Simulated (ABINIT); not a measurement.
# WO3 (Pm-3m): G0W0 with and without spin-orbit coupling, part 2 of 2

Aim: spinor G0W0 for WO3 (Pm-3m) beside the scalar-relativistic result.

ABINIT 10.8.3; PBEsol and many-body steps on it, plane waves. Known limits of the many-body steps: not at the basis limit; screening head approximate; no spin-orbit coupling in some runs; coarse k mesh.

So far. Step 4 (Scalar-relativistic): The gap on the mesh goes from 0.59 eV to 1.62 eV, a correction of +1.03 eV. Step 5 (Empty states on the mesh, 4×4×4 mesh, 94 bands): On this mesh the gap is 0.353 eV.

## 7. With spin-orbit coupling

This step: G0W0 on PBEsol with spin-orbit coupling, plane waves, norm-conserving pseudopotentials.

Contents of run.abi:

```
acell 3*1.0 Angstrom
rprim 
  3.806204750000 0.000000000000 0.000000000000
  0.000000000000 3.806204750000 0.000000000000
  0.000000000000 0.000000000000 3.806204750000
ntypat 2
znucl 74 8
natom 4
typat 1 2 2 2
xred 
  0.000000000000 0.000000000000 0.000000000000
  0.000000000000 0.000000000000 0.500000000000
  0.000000000000 0.500000000000 0.000000000000
  0.500000000000 0.000000000000 0.000000000000
pp_dirpath "pseudos"
pseudos "W.upf, O.upf"
ecut 36
nspinor 2
ngkpt 4 4 4
nshiftk 1
shiftk 0 0 0
kptopt 1
chksymbreak 0
istwfk *1
occopt 1
irdwfk 1
optdriver 4
nband 86
gwcalctyp 0
ecutsigx 36
symsigma 0
nkptgw 2
kptgw 
  0.5000000000 0.5000000000 0.5000000000
  0.0000000000 0.0000000000 0.0000000000
bdgw 
  29 36
  29 36
ecuteps 3.6
irdscr 1
ppmodel 1
indata_prefix "in"
outdata_prefix "out"
tmpdata_prefix "tmp"
```

Run with:

```sh
$ OMP_NUM_THREADS=1 mpirun -n 8 abinit run.abi > log
```

Numbers of over 12 decimals in the logs are rounded to 6 here.

The program printed:

```text
.Version 10.8.3 of ABINIT. v10.8.2 released Aug 2026.

 Symmetries : space group Pm -3 m (#221); Bravais cP (primitive cubic)
[... echo of the input left out ...]
== DATASET  1 ==================================================================
-   mpi_nproc: 8, omp_nthreads: 1 (-1 if OMP is not activated)

--- !DatasetInfo
iteration_state: {dtset: 1, }
dimensions: {natom: 4, nkpt: 10, mband: 86, nsppol: 1, nspinor: 2, nspden: 1, mpw: 3887, }
cutoff_energies: {ecut:  36.0, pawecutdg:  -1.0, }
electrons: {nelect:   3.20000000E+01, charge:   0.00000000E+00, occopt:   1.00000000E+00, tsmear:   1.00000000E-02, }

 SIGMA: Calculation of the GW corrections

 Based on a program developped by R.W. Godby, V. Olevano, G. Onida, and L. Reining.
 Incorporated in ABINIT by V. Olevano, G.-M. Rignanese, and M. Torrent.
.Using double precision arithmetic ; gwpc =  8

[... cell and pseudopotentials left out ...]
--------------------------------------------------------------------------------

 ==== K-mesh for the wavefunctions ====
 Number of points in the irreducible wedge :    10
[... list of points left out ...]
 Together with 48 symmetry operations and time-reversal symmetry
 yields    64 points in the full Brillouin Zone.

 ==== Q-mesh for screening function ====
 Number of points in the irreducible wedge :    10
[... list of points left out ...]
 Together with 48 symmetry operations and time-reversal symmetry
 yields    64 points in the full Brillouin Zone.

 vcoul_init : cutoff-mode = AUXILIARY_FUNCTION
 q-points for optical limit:   1
     1)      0.000010    0.000020    0.000030
 setmesh: FFT mesh size selected  =    40x   40x   40
          total number of points  =        64000

 Number of electrons calculated from density =   32.0000; Expected =   32.0000
[...]
number of omega for Sigma on real axis              0
 max omega for Sigma on real axis  [eV]           0.00
 zcut for avoiding poles [eV]                     0.10

 EPSILON^-1 parameters (SCR file):
 dimension of the eps^-1 matrix on file            123
 dimension of the eps^-1 matrix used               123
 number of plane-waves for wavefunctions          3887
 number of bands                                    86
 number of q-points in IBZ                          10
 number of frequencies                               2
 number of real frequencies                          1
 number of imag frequencies                          1

 matrix elements of self-energy operator (all in [eV])

 Perturbative Calculation

--- !SelfEnergy_ee
iteration_state: {dtset: 1, }
kpoint     : [   0.500,    0.500,    0.500, ]
spin       : 1
KS_gap     :    5.301
QP_gap     :    6.663
Delta_QP_KS:    1.361
data: !SigmaeeData |
     Band     E0 <VxcDFT>   SigX SigC(E0)      Z dSigC/dE  Sig(E)    E-E0       E
       29   3.747 -20.329 -25.342   5.637   0.746  -0.340 -19.863   0.466   4.213
       30   3.747 -20.329 -25.341   5.636   0.746  -0.340 -19.864   0.466   4.213
       31   3.747 -20.329 -25.343   5.638   0.746  -0.340 -19.863   0.466   4.213
[...]
--- !SelfEnergy_ee
iteration_state: {dtset: 1, }
kpoint     : [   0.000,    0.000,    0.000, ]
spin       : 1
KS_gap     :    1.349
QP_gap     :    2.443
Delta_QP_KS:    1.094
data: !SigmaeeData |
     Band     E0 <VxcDFT>   SigX SigC(E0)      Z dSigC/dE  Sig(E)    E-E0       E
[...]
35   4.101 -16.558 -11.570  -3.128   0.808  -0.238 -15.055   1.502   5.603
       36   4.101 -16.558 -11.578  -3.123   0.808  -0.238 -15.058   1.500   5.600

== END DATASET(S) ==============================================================
================================================================================

 -outvars: echo values of variables after computation  --------
           etotal      0.0000000000E+00
            nband          86
             nkpt          10
          spgroup         221
 [... the other variables as echoed above ...]

 Calculation completed.
```

Run time: 34 s. Hardware: 8 MPI ranks of Arm Neoverse V1, shared host; peak memory 2 GiB.

Numbers from this step:

* G0W0 gap on the points computed: 1.383 eV
* starting gap on the mesh: 0.3532 eV
* k of the valence top: 0.5, 0.5, 0.5
* k of the conduction bottom: 0, 0, 0
* Z at the valence top: 0.746
* Z at the conduction bottom: 0.808
* least direct G0W0 gap on the computed points: 2.442 eV

Against G0W0 in ABINIT (4×4×4 mesh, 43 bands, screening to 98 eV, Godby-Needs plasmon pole), the gap moves by −0.236 eV.

## 8. Side by side

Times are wall times on 8 MPI ranks of Arm Neoverse V1, shared host, good to a factor of about two. A run's time includes the screening step that it read.

| run | mesh | bands | screening cutoff (eV) | DFT gap (eV) | gap on the mesh (eV) | direct (eV) | ε∞ used | time |
| --- | --- | --- | --- | --- | --- | --- | --- | --- |
| scalar-relativistic | 4×4×4 | 43 | 98 | 0.586 | 1.619 | 2.746 | 15.90 | 9.4 s |
| with spin-orbit coupling | 4×4×4 | 86 | 98 | 0.353 | 1.383 | 2.442 | 17.53 | 70 s |

## 9. Outcome

| Quantity | Value |
| --- | --- |
| scalar-relativistic | 1.619 eV |
| with spin-orbit coupling | 1.383 eV |
| known limits | not at the basis limit; screening head approximate; no spin-orbit coupling in some runs; coarse k mesh |

**Reading.** With spin-orbit coupling: −0.236 eV against scalar-relativistic, −0.232 eV of it in the start. Bands and cutoff are finite, so the gap is not at the basis limit. The miss can reach some tenths of an eV and take either sign; the mesh is an error of its own. In the G0W0 runs levels were corrected at 2 k points alone, so a gap called «on the mesh» is the least over those, and an edge elsewhere would be missed. The 4×4×4 mesh is coarse for this cell, which bears on the long-range parts of exchange and screening. The long-wavelength limit of the screening leaves out the non-local commutator, which shifts ε∞.

[Paths, hosts, dates, memory and timing lines, banners, echoed tables and standing remarks are left out of the program output.]

[Logs are printed without paths, hosts, clocks, repeated set-up lines and the standing remarks that a program may print on its own settings, such as how far it seeks lower states.]

[Runs of the session that timed out or met a known fault of the program may be left out.]

[Hosts, paths, dates, database ids (printed as entryN), source tags and the programs' standing remarks are cut or masked in the printed files.]

[G0W0 gaps are taken among the corrected bands and points alone; a level outside them can change the order at an edge.]

[Where the unnamed code stands beside ABINIT at settings called matched, ABINIT's density can come from a denser mesh and the files from another edition; pairs whose starting gaps differed by over 0.03 eV were left out, so agreement reads better than it is.]
